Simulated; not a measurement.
# How well the gap of SrHfO3 (P4mm) can be computed, part 2 of 3

Wanted: the gap of SrHfO3 (P4mm) by functionals, hybrids and G0W0, carried to the basis limit, with what remains uncertain.

Density functionals, hybrids, G0W0, plane waves, PAW. Known limits of the many-body steps: not at the basis limit; no spin-orbit coupling; coarse k mesh.

So far. Step 4 (HSE06): The gap stands +1.72 eV against LDA. Step 5 (PBE0): The gap stands +2.47 eV against LDA.

In doubt: masses and optical values from hybrid runs of this build are listed as unsure (step 10), which bears on the screening that GW takes from such a start.

### Step 6. Dielectric tensor

The response to a uniform field gives ε∞, a yardstick for the screening that GW builds on its mesh.

This step: dielectric response by perturbation theory, LDA, plane waves, PAW; PAW set soft_1.

Input file input.yaml:

```yaml
crystal:
  lattice:
    - [4.138109, 0.0, 0.0]
    - [0.0, 4.138109, 0.0]
    - [0.0, 0.0, 4.146736]
  atoms:
    - { symbol: Sr, position: [0.5, 0.5, 0.514816] }
    - { symbol: Hf, position: [0.0, 0.0, 0.992819] }
    - { symbol: O, position: [0.5, 0.0, 0.975217] }
    - { symbol: O, position: [0.0, 0.5, 0.975217] }
    - { symbol: O, position: [0.0, 0.0, 0.485932] }
kpoints:
  mp_grid: { grid: [6, 6, 6] }
hamiltonian:
  xc: lda
  pseudopotentials: { kind: paw, paw: { folder: soft_1 }, xc_functional: pbe }
scf:
  occupations: { method: fixed }
dielectric: {}
```

Started as:

```bash
$ dft run input.yaml --threads 3 --pin off --max-ram 92160MiB --backend cuda --events-out ev --progress --plain --runs-dir out --devices 1 --max-vram 13GiB
```

Numbers of over 12 decimals in the logs are rounded to 6 here.

What it wrote:

```text
GPUs: using 1 of 1 available (devices: 1).
[...]
GPU FFT provider: cuFFT
GPU libraries: cuBLAS 13.8.2, cuFFT 12.4.0, cuSOLVER 12.3.4
Crystal: 5 atoms, lattice volume = 71.008 Å³
Basis set: ecut = 420 eV, 1357 PW (Γ), exchange–correlation on 60×60×60 points (8 copies of the dense FFT grid, shifted against one another)
Bands: 33, of which v1, the nominal top of the filled ones, is band 27 counted from 1 (26 counted from 0)
Symmetry: 8 space group operations
k-points: 80 of 216 (irreducible under 2 space group operations, time reversal used)
[...]
GPU buffer pool allocated for 27000 grid points (all kernels)
[...]
SCF iter   1: F=—  HF=-20598.505410 eV  |F-HF|=—  |Δ(HF+E_count)|=         —  Δρ=9.32e-2  dr2=5.14e0  ethr=3.10e-3  ⟨swp⟩=5.2  Hψ=10085  notcnv=0  defer=249
[...]
SCF iter  13: F=-20597.077902 eV  HF=-20597.077902 eV  |F-HF|=0.00e0  |Δ(HF+E_count)|=  3.64e-11  Δρ=4.69e-8  dr2=1.55e-12  ethr=1.00e-12  ⟨swp⟩=11.2  Hψ=10761  notcnv=0
SCF 1 converged in 13 iterations: F = -20597.077902 eV  dr2 = 1.55e-12
[...]
the response reads at least the filled bands of the reference SCF and the lowest empty band at each k-point, and that SCF's band table does not vouch for those bands. The notice of the band table in this run's record says why
[...]
DFPT response loops at Γ: preconditioner auto → none (the input reference at scf.mixing.eps_inf says where Resta's filter doesn't serve); β = 0.50; Broyden in place of MSR1
[...]
SCF 1 converged in 5 iterations: F = -20597.070457 eV  dr2 = 7.36e-9
[...]
SCF converged after 13 iterations
Free energy (F): -20597.077902 eV
[...]
Internal energy: -20597.077902 eV  (E = F + TS)
E sigma→0 (E₀):  -20597.077902 eV
Fermi energy:    9.738059 eV
[...]
--- Band table (eV; the first three rows and the last of 80) ---
  k-point 0: bands = [... 23 lower, 8.7714, 9.4894, 9.4894, 9.5127, 13.3496, 13.4280, 13.4280, 14.0693, ... 2 higher]
  k-point 1: bands = [... 23 lower, 8.5767, 8.7290, 9.4183, 9.4183, 13.4601, 14.0499, 14.0499, 14.6427, ... 2 higher]
  k-point 2: bands = [... 23 lower, 8.0303, 8.2612, 9.3382, 9.3382, 13.7187, 15.3349, 15.3349, 15.6387, ... 2 higher]
  k-point 79: bands = [... 23 lower, 6.3022, 9.7124, 9.7381, 9.7381, 15.8636, 15.8636, 15.8799, 17.4413, ... 2 higher]
--- Dielectric response (ions clamped): 3 representative field directions + reference, inside a basis on a mesh of 216 k-points (Σ response iterations 21) ---
  ε∞ (high-frequency dielectric tensor):
        4.472036     0.000000    -0.000000
        0.000000     4.472036     0.000000
       -0.000000     0.000000     4.458542
  Born effective charges Z* (e; rows j = field, columns β = displacement):
    site 0:
         2.57669    0.00000   -0.00000
         0.00000    2.57669    0.00000
        -0.00000    0.00000    2.55127
    site 1:
         5.75788    0.00000   -0.00000
         0.00000    5.75788    0.00000
[...]
site 2:
[...]
site 3:
[...]
0.00000    0.00000   -1.83851
    site 4:
        -1.84169    0.00000    0.00000
         0.00000   -1.84169    0.00000
         0.00000    0.00000   -4.61320
  Z* charge neutrality: 1.068e-2 e pre-enforcement
  solved inside a basis spanned on kpoints, on 6×6×6 k-points, its susceptibility summed on 10×10×10: ε∞ is read to err by 1.2e-2, Z* by 3.1e-2 e (field_mesh: kpoints solves on kpoints); Z* is corrected for what the basis lacks
```

Elapsed: 38 s, on 1 × NVIDIA H100 80GB HBM3 (shared by 6 runs) with 3 threads of AMD EPYC 7R13 (Zen 3), shared host; peak memory 1.6 GiB.

Numbers from this step:

```
stated error of ε∞ : 0.012
```

One over ε∞ averages 0.22, near the quarter of exact exchange in PBE0.

High-frequency dielectric tensor:

```
4.47 0.00 0.00
0.00 4.47 0.00
0.00 0.00 4.46
```

### Step 7. G0W0, 4×4×4 mesh, 92 empty bands, screening to 69 eV, PAW set soft_1 files

Now the one-shot GW correction: screening in the RPA, then the self-energy of the levels asked for. This step takes PAW set soft_1 files.

This step: G0W0 on LDA, plane waves, PAW; PAW set soft_1.

input.yaml, as its differences from that of step 6:

```diff
@@ -12,3 +12,3 @@
 kpoints:
-  mp_grid: { grid: [6, 6, 6] }
+  mp_grid: { grid: [4, 4, 4] }
 hamiltonian:
@@ -18,2 +18,7 @@
   occupations: { method: fixed }
-dielectric: {}
+gw:
+  n_empty_bands: 92
+  ecut_chi: 69
+  qp_bands: [v2, c2]
+  qp_kpoints: band_edges
+  screening: { model: contour_deformation }
```

What it wrote:

```text
GPUs: using 1 of 1 available (devices: 1).
[...]
GPU FFT provider: cuFFT
GPU libraries: cuBLAS 13.8.2, cuFFT 12.4.0, cuSOLVER 12.3.4
Crystal: 5 atoms, lattice volume = 71.008 Å³
Basis set: ecut = 420 eV, 1357 PW (Γ)
Bands: 33, of which v1, the nominal top of the filled ones, is band 27 counted from 1 (26 counted from 0)
Symmetry: 8 space group operations
[...]
k-points: 18 of 64 (time reversal used)
[...]
1    29     14.6691   -11.3845    -4.2468   -17.2664  0.8108    16.3345    16.3041  root
[...]
17    26      9.7404   -25.5955     4.6616   -20.6954  0.7589     9.5013     9.5020  root
    17    27      9.7404   -25.5955     4.6616   -20.6954  0.7589     9.5013     9.5020  root
    17    28     15.8641    -7.5520    -4.3819   -13.4330  0.8298    17.3876    17.3632  root
    17    29     15.8641    -7.5520    -4.3819   -13.4330  0.8298    17.3876    17.3632  root
[key lines of the parts left out:]
SCF converged after 10 iterations
Free energy (F): -20597.068840 eV
Fermi energy:    9.740438 eV
```

The job ended after 15 s (1 × NVIDIA H100 80GB HBM3 (shared by 6 runs) with 3 threads; peak memory 1.1 GiB; 14 s of CPU time).

Numbers from this step:

| Item | Value |
| --- | --- |
| bands summed | 119 |
| RPA ε∞ on this mesh (eigenvalues) | 4.453, 4.453, 4.453 |
| plane waves in the screening matrix | 81 |
| G0W0 gap on the mesh | 5.355 eV |
| k of the valence top | -0.5, -0.5, -0.5 |
| k of the conduction bottom | 0, 0, 0 |
| starting gap on the mesh | 3.607 eV |
| least direct G0W0 gap on the computed points | 5.644 eV |

The gap on the mesh goes from 3.61 eV to 5.35 eV, a correction of +1.75 eV. Between the two edge states, bare exchange in place of the xc potential would open the gap by 10.68 eV, and correlation takes back 8.93 eV.

### Step 8. G0W0, 4×4×4 mesh, 261 empty bands, screening to 138 eV, PAW set soft_1 files

Bands and screening cutoff are moved together, since each hides the error of the other.

input.yaml, as its differences from that of step 7:

```diff
@@ -19,4 +19,4 @@
 gw:
-  n_empty_bands: 92
-  ecut_chi: 69
+  n_empty_bands: 261
+  ecut_chi: 138
   qp_bands: [v2, c2]
```

What it wrote:

```text
GPUs: using 1 of 1 available (devices: 1).
[...]
GPU FFT provider: cuFFT
GPU libraries: cuBLAS 13.8.2, cuFFT 12.4.0, cuSOLVER 12.3.4
Crystal: 5 atoms, lattice volume = 71.008 Å³
Basis set: ecut = 420 eV, 1357 PW (Γ)
Bands: 33, of which v1, the nominal top of the filled ones, is band 27 counted from 1 (26 counted from 0)
Symmetry: 8 space group operations
[...]
k-points: 18 of 64 (time reversal used)
[...]
1    29     14.6691   -11.3845    -4.5778   -17.2664  0.8066    15.9918    15.9732  root
[...]
17    26      9.7404   -25.5955     4.3439   -20.6954  0.7513     9.1804     9.1843  root
    17    27      9.7404   -25.5955     4.3439   -20.6954  0.7513     9.1804     9.1843  root
    17    28     15.8641    -7.5520    -4.6134   -13.4330  0.8275    17.1486    17.1318  root
    17    29     15.8641    -7.5520    -4.6134   -13.4330  0.8275    17.1486    17.1318  root
[key lines of the parts left out:]
SCF converged after 10 iterations
Free energy (F): -20597.068840 eV
Fermi energy:    9.740438 eV
```

Elapsed: 22 s, on 1 × NVIDIA H100 80GB HBM3 (shared by 6 runs) with 3 threads; peak memory 1.4 GiB.

This step gave:

* bands summed: 288
* RPA ε∞ on this mesh (eigenvalues): 4.412, 4.413, 4.413
* plane waves in the screening matrix: 251
* G0W0 gap on the mesh: 5.385 eV
* k of the valence top: -0.5, -0.5, -0.5
* k of the conduction bottom: 0, 0, 0
* starting gap on the mesh: 3.607 eV
* least direct G0W0 gap on the computed points: 5.683 eV

Against the run with 4×4×4 mesh, 92 empty bands, screening to 69 eV, PAW set soft_1 files, the gap moves by +0.03 eV.

### Step 9. G0W0, 4×4×4 mesh, 562 empty bands, screening to 230 eV, PAW set soft_1 files

input.yaml, as its differences from that of step 8:

```diff
@@ -19,4 +19,4 @@
 gw:
-  n_empty_bands: 261
-  ecut_chi: 138
+  n_empty_bands: 562
+  ecut_chi: 230.0
   qp_bands: [v2, c2]
```

What it wrote:

```text
GPUs: using 1 of 1 available (devices: 1).
[...]
GPU FFT provider: cuFFT
GPU libraries: cuBLAS 13.8.2, cuFFT 12.4.0, cuSOLVER 12.3.4
Crystal: 5 atoms, lattice volume = 71.008 Å³
Basis set: ecut = 420 eV, 1357 PW (Γ)
Bands: 33, of which v1, the nominal top of the filled ones, is band 27 counted from 1 (26 counted from 0)
Symmetry: 8 space group operations
[...]
k-points: 18 of 64 (time reversal used)
[...]
GPU buffer pool allocated for 27000 grid points (all kernels)
[...]
SCF iter   1: F=—  HF=-20598.484771 eV  |F-HF|=—  |Δ(HF+E_count)|=         —  Δρ=9.27e-2  dr2=5.08e0  ethr=3.10e-3  ⟨swp⟩=5.2  Hψ=2218  notcnv=0  defer=58
[...]
SCF iter  10: F=-20597.068840 eV  HF=-20597.068840 eV  |F-HF|=1.19e-8  |Δ(HF+E_count)|=   4.17e-7  Δρ=9.01e-6  dr2=4.57e-8  ethr=1.85e-10  ⟨swp⟩=11.1  Hψ=2973  notcnv=0
SCF 1 converged in 10 iterations: F = -20597.068840 eV  dr2 = 4.57e-8
[...]
G₀W₀ screening: q 1/18
[... further progress lines ...]
SCF converged after 10 iterations
Free energy (F): -20597.068840 eV
[...]
Internal energy: -20597.068840 eV  (E = F + TS)
E sigma→0 (E₀):  -20597.068840 eV
Fermi energy:    9.740438 eV
[...]
--- Band table (eV; the first three rows and the last of 18) ---
  k-point 0: bands = [... 23 lower, 8.7736, 9.4913, 9.4913, 9.5152, 13.3471, 13.4256, 13.4256, 14.0701, ... 2 higher]
  k-point 1: bands = [... 23 lower, 8.2629, 8.4143, 9.3743, 9.3743, 13.5792, 14.6691, 14.6691, 15.1727, ... 2 higher]
  k-point 2: bands = [... 23 lower, 7.7884, 8.1203, 9.3116, 9.3116, 13.8728, 16.0997, 16.1312, 16.1312, ... 2 higher]
  k-point 17: bands = [... 23 lower, 6.3032, 9.7142, 9.7404, 9.7404, 15.8641, 15.8641, 15.8807, 17.4398, ... 2 higher]
[...]
0    26      9.4913   -27.6166     4.2930   -22.4735  0.7572     8.6321     8.6412  root
     0    27      9.5152   -27.7338     4.3194   -22.5597  0.7573     8.6514     8.6605  root
     0    28     13.3471    -9.7448    -4.6760   -15.5256  0.8231    14.4630    14.4517  root
     0    29     13.4256    -9.8660    -4.6540   -15.6226  0.8222    14.5395    14.5283  root
     1    26      9.3743   -27.5753     4.3204   -22.3920  0.7572     8.5019     8.5114  root
     1    27      9.3743   -27.5753     4.3204   -22.3920  0.7572     8.5019     8.5114  root
     1    28     13.5792   -10.0379    -4.7575   -15.9184  0.8206    14.7142    14.7021  root
     1    29     14.6691   -11.3845    -4.7231   -17.2664  0.8053    15.8423    15.8279  root
     2    26      9.3116   -27.6042     4.3540   -22.3764  0.7572     8.4280     8.4378  root
     2    27      9.3116   -27.6042     4.3540   -22.3764  0.7572     8.4280     8.4378  root
     2    28     13.8728   -10.5462    -4.8759   -16.5697  0.8167    15.0338    15.0205  root
     2    29     16.0997    -8.4384    -4.6346   -14.2098  0.8132    17.2505    17.2365  root
     3    26      9.3513   -27.4699     4.2999   -22.3080  0.7573     8.4799     8.4894  root
     3    27      9.3852   -27.6174     4.3291   -22.4222  0.7574     8.5096     8.5191  root
     3    28     13.6402   -10.1406    -4.7312   -15.9920  0.8200    14.7723    14.7603  root
     3    29     14.5731   -10.9027    -4.6746   -16.7235  0.8085    15.7330    15.7193  root
     6    26      9.2817   -27.4866     4.3353   -22.2779  0.7570     8.3985     8.4083  root
     6    27      9.3147   -27.6257     4.3622   -22.3860  0.7572     8.4273     8.4372  root
     6    28     13.9365   -10.6527    -4.8585   -16.6575  0.8161    15.0961    15.0828  root
     6    29     15.7822   -10.2748    -4.7644   -16.2181  0.8017    16.9776    16.9610  root
     8    26      8.8293   -27.8100     4.4723   -22.3903  0.7600     7.8700     7.8819  root
     8    27      9.6827   -25.4361     4.1187   -20.5436  0.7475     8.9011     8.9090  root
     8    28     16.0446   -13.1571    -5.0647   -19.4914  0.7809    17.3367    17.3141  root
     8    29     16.0720   -13.1794    -5.0649   -19.5169  0.7807    17.3673    17.3445  root
[...]
16    26      9.1944   -24.8636     4.1395   -19.9032  0.7473     8.3639     8.3735  root
    16    27      9.6799   -25.4968     4.1250   -20.6008  0.7475     8.9011     8.9089  root
    16    28     16.1314   -10.6719    -4.8909   -16.7775  0.7993    17.3645    17.3462  root
    16    29     16.1314   -10.6719    -4.8909   -16.7775  0.7993    17.3645    17.3462  root
    17    26      9.7404   -25.5955     4.1304   -20.6954  0.7473     8.9630     8.9708  root
    17    27      9.7404   -25.5955     4.1304   -20.6954  0.7473     8.9630     8.9708  root
    17    28     15.8641    -7.5520    -4.7284   -13.4330  0.8267    17.0305    17.0168  root
    17    29     15.8641    -7.5520    -4.7284   -13.4330  0.8267    17.0305    17.0168  root
```

The job ended after 38 s (1 × NVIDIA H100 80GB HBM3 (shared by 6 runs) with 3 threads; peak memory 2.1 GiB).

Numbers from this step:

```
bands summed                                 : 589
RPA ε∞ on this mesh (eigenvalues)            : 4.391, 4.392, 4.392
plane waves in the screening matrix          : 587
q-points in the mesh                         : 64
G0W0 gap on the mesh                         : 5.481 eV
k of the valence top                         : -0.5, -0.5, -0.5
k of the conduction bottom                   : 0, 0, 0
starting gap on the mesh                     : 3.607 eV
Z at the valence top                         : 0.7473
Z at the conduction bottom                   : 0.8231
least direct G0W0 gap on the computed points : 5.791 eV
```

Against the run with 4×4×4 mesh, 261 empty bands, screening to 138 eV, PAW set soft_1 files, the gap moves by +0.10 eV.

Limits: finite bands, cutoff and mesh; no spin-orbit coupling; coarse k mesh. v1 is the top filled band, c1 the lowest empty one. The levels before and after the correction (eV, zero at the valence-band top of each column):

```tsv
	conduction bottom	valence top
Kohn-Sham	3.61	0.00
G0W0	5.48	0.00
```

```tsv
	level	occupation	energy (eV)
Kohn-Sham	Γ v2	2	-0.249
Kohn-Sham	Γ v1	2	-0.225
Kohn-Sham	Γ c1	0	3.607
Kohn-Sham	Γ c2	0	3.685
Kohn-Sham	(-0.5 -0.5 -0.5) v2-v1	2	0.000
Kohn-Sham	(-0.5 -0.5 -0.5) c1-c2	0	6.124
G0W0	Γ v2	2	-0.330
G0W0	Γ v1	2	-0.310
G0W0	Γ c1	0	5.481
G0W0	Γ c2	0	5.558
G0W0	(-0.5 -0.5 -0.5) v2-v1	2	0.000
G0W0	(-0.5 -0.5 -0.5) c1-c2	0	8.046
```

How the two edges are built up, in eV (the quasiparticle level is the starting level plus Σx plus Σc less Vxc):

```tsv
run	edge	start	Σx	Σc	Vxc	Z	QP
119 bands	valence top	9.74	-25.60	4.66	-20.70	0.76	9.50
119 bands	conduction bottom	13.35	-9.74	-4.27	-15.53	0.83	14.86
288 bands	valence top	9.74	-25.60	4.34	-20.70	0.75	9.18
288 bands	conduction bottom	13.35	-9.74	-4.56	-15.53	0.82	14.57
589 bands	valence top	9.74	-25.60	4.13	-20.70	0.75	8.97
589 bands	conduction bottom	13.35	-9.74	-4.68	-15.53	0.82	14.45
```

### Step 10. G0W0@HSE06, 4×4×4 mesh, 261 empty bands, screening to 138 eV, PAW set soft_1 files

The same correction from a different start measures what one shot leaves open. Bands and cutoff differ from the step before, so it is read against an earlier run that matches them.

This step: G0W0 on HSE06, plane waves, PAW; PAW set soft_1.

input.yaml, as its differences from that of step 9:

```diff
@@ -14,4 +14,4 @@
 hamiltonian:
-  xc: lda
-  pseudopotentials: { kind: paw, paw: { folder: soft_1 }, xc_functional: pbe }
+  xc: hse06
+  pseudopotentials: { kind: paw, paw: { folder: soft_1 } }
 scf:
@@ -19,4 +19,4 @@
 gw:
-  n_empty_bands: 562
-  ecut_chi: 230.0
+  n_empty_bands: 261
+  ecut_chi: 138
   qp_bands: [v2, c2]
```

What it wrote:

```text
GPUs: using 1 of 1 available (devices: 1).
[...]
GPU FFT provider: cuFFT
GPU libraries: cuBLAS 13.8.2, cuFFT 12.4.0, cuSOLVER 12.3.4
Crystal: 5 atoms, lattice volume = 71.008 Å³
Basis set: ecut = 420 eV, 1357 PW (Γ)
Bands: 33, of which v1, the nominal top of the filled ones, is band 27 counted from 1 (26 counted from 0)
Symmetry: 8 space group operations
[...]
k-points: 18 of 64 (time reversal used)
[...]
1    28     14.6806    -9.6568    -4.2679   -14.5300  0.8500    15.2882    15.2859  root
     1    29     15.7890   -10.7493    -4.2332   -15.6873  0.8396    16.4973    16.4938  root
[...]
17    26      9.0999   -25.7030     3.9746   -21.6653  0.7892     9.0368     9.0368  root
    17    27      9.0999   -25.7030     3.9746   -21.6653  0.7892     9.0368     9.0368  root
    17    28     16.9497    -7.2799    -4.1758   -12.1378  0.8561    17.6349    17.6318  root
    17    29     16.9497    -7.2799    -4.1758   -12.1378  0.8561    17.6349    17.6318  root
[key lines of the parts left out:]
Free energy (F): -20980.300247 eV
Fermi energy:    9.099907 eV
```

It took 47 s on 1 × NVIDIA H100 80GB HBM3 (shared by 6 runs) with 3 threads; peak memory 1.6 GiB; 43 s of CPU time.

Numbers from this step:

```
bands summed                                 : 288
RPA ε∞ on this mesh (eigenvalues)            : 3.426, 3.426, 3.426
plane waves in the screening matrix          : 251
G0W0 gap on the mesh                         : 5.987 eV
k of the valence top                         : -0.5, -0.5, -0.5
k of the conduction bottom                   : 0, 0, 0
starting gap on the mesh                     : 5.330 eV
least direct G0W0 gap on the computed points : 6.313 eV
```

Against the run with 4×4×4 mesh, 261 empty bands, screening to 138 eV, PAW set soft_1 files on LDA, the gap moves by +0.60 eV, while the start moved by +1.72 eV.

### Step 11. G0W0@LDA, 4×4×4 mesh, 261 empty bands, screening to 138 eV, plasmon pole, PAW set soft_1 files

A plasmon pole stands in for the full frequency dependence of the screening; this run shows what that costs in accuracy.

This step: G0W0 on LDA, plane waves, PAW; PAW set soft_1.

input.yaml, as its differences from that of step 10:

```diff
@@ -14,4 +14,4 @@
 hamiltonian:
-  xc: hse06
-  pseudopotentials: { kind: paw, paw: { folder: soft_1 } }
+  xc: lda
+  pseudopotentials: { kind: paw, paw: { folder: soft_1 }, xc_functional: pbe }
 scf:
@@ -23,2 +23,2 @@
   qp_kpoints: band_edges
-  screening: { model: contour_deformation }
+  screening: { model: godby_needs }
```

What it wrote:

```text
GPUs: using 1 of 1 available (devices: 1).
[...]
GPU FFT provider: cuFFT
GPU libraries: cuBLAS 13.8.2, cuFFT 12.4.0, cuSOLVER 12.3.4
Crystal: 5 atoms, lattice volume = 71.008 Å³
Basis set: ecut = 420 eV, 1357 PW (Γ)
Bands: 33, of which v1, the nominal top of the filled ones, is band 27 counted from 1 (26 counted from 0)
Symmetry: 8 space group operations
[...]
k-points: 18 of 64 (time reversal used)
[...]
1    29     14.6691   -11.3845    -4.5111   -17.2664  0.8340    16.0477    16.0399  root
[...]
17    26      9.7404   -25.5955     4.3877   -20.6954  0.7804     9.2267     9.2281  root
    17    27      9.7404   -25.5955     4.3877   -20.6954  0.7804     9.2267     9.2281  root
    17    28     15.8641    -7.5520    -4.5786   -13.4330  0.8505    17.1742    17.1666  root
    17    29     15.8641    -7.5520    -4.5786   -13.4330  0.8505    17.1742    17.1666  root
[key lines of the parts left out:]
SCF converged after 10 iterations
Free energy (F): -20597.068840 eV
Fermi energy:    9.740438 eV
```

The job ended after 24 s (1 × NVIDIA H100 80GB HBM3 (shared by 6 runs) with 3 threads; peak memory 1.5 GiB; 44 s of CPU time).

This step gave:

```yaml
bands_summed: 288
plasmon_pole_fit_frequency: 32.38 eV
rpa_eps_infinity_on_this_mesh_eigenvalues: 4.412, 4.413, 4.413
plane_waves_in_the_screening_matrix: 251
g0w0_gap_on_the_mesh: 5.365 eV
k_of_the_valence_top: -0.5, -0.5, -0.5
k_of_the_conduction_bottom: 0, 0, 0
starting_gap_on_the_mesh: 3.607 eV
least_direct_g0w0_gap_on_the_computed_points: 5.655 eV
```

Against the run with 4×4×4 mesh, 261 empty bands, screening to 138 eV, PAW set soft_1 files, the gap moves by −0.020 eV.

(Part 2 of 3 ends here.)

[Paths, hosts, dates, memory and timing lines, banners, echoed tables and standing remarks are left out of the program output.]

[Logs are printed without paths, hosts, clocks, repeated set-up lines and the standing remarks that a program may print on its own settings, such as how far it seeks lower states.]

[Runs of the session that timed out or met a known fault of the program may be left out.]

[Cells called generated may have been cut or substituted from an entry of the Crystallography Open Database or the Materials Project.]

[Hosts, paths, dates, database ids (printed as entryN), source tags and the programs' standing remarks are cut or masked in the printed files.]
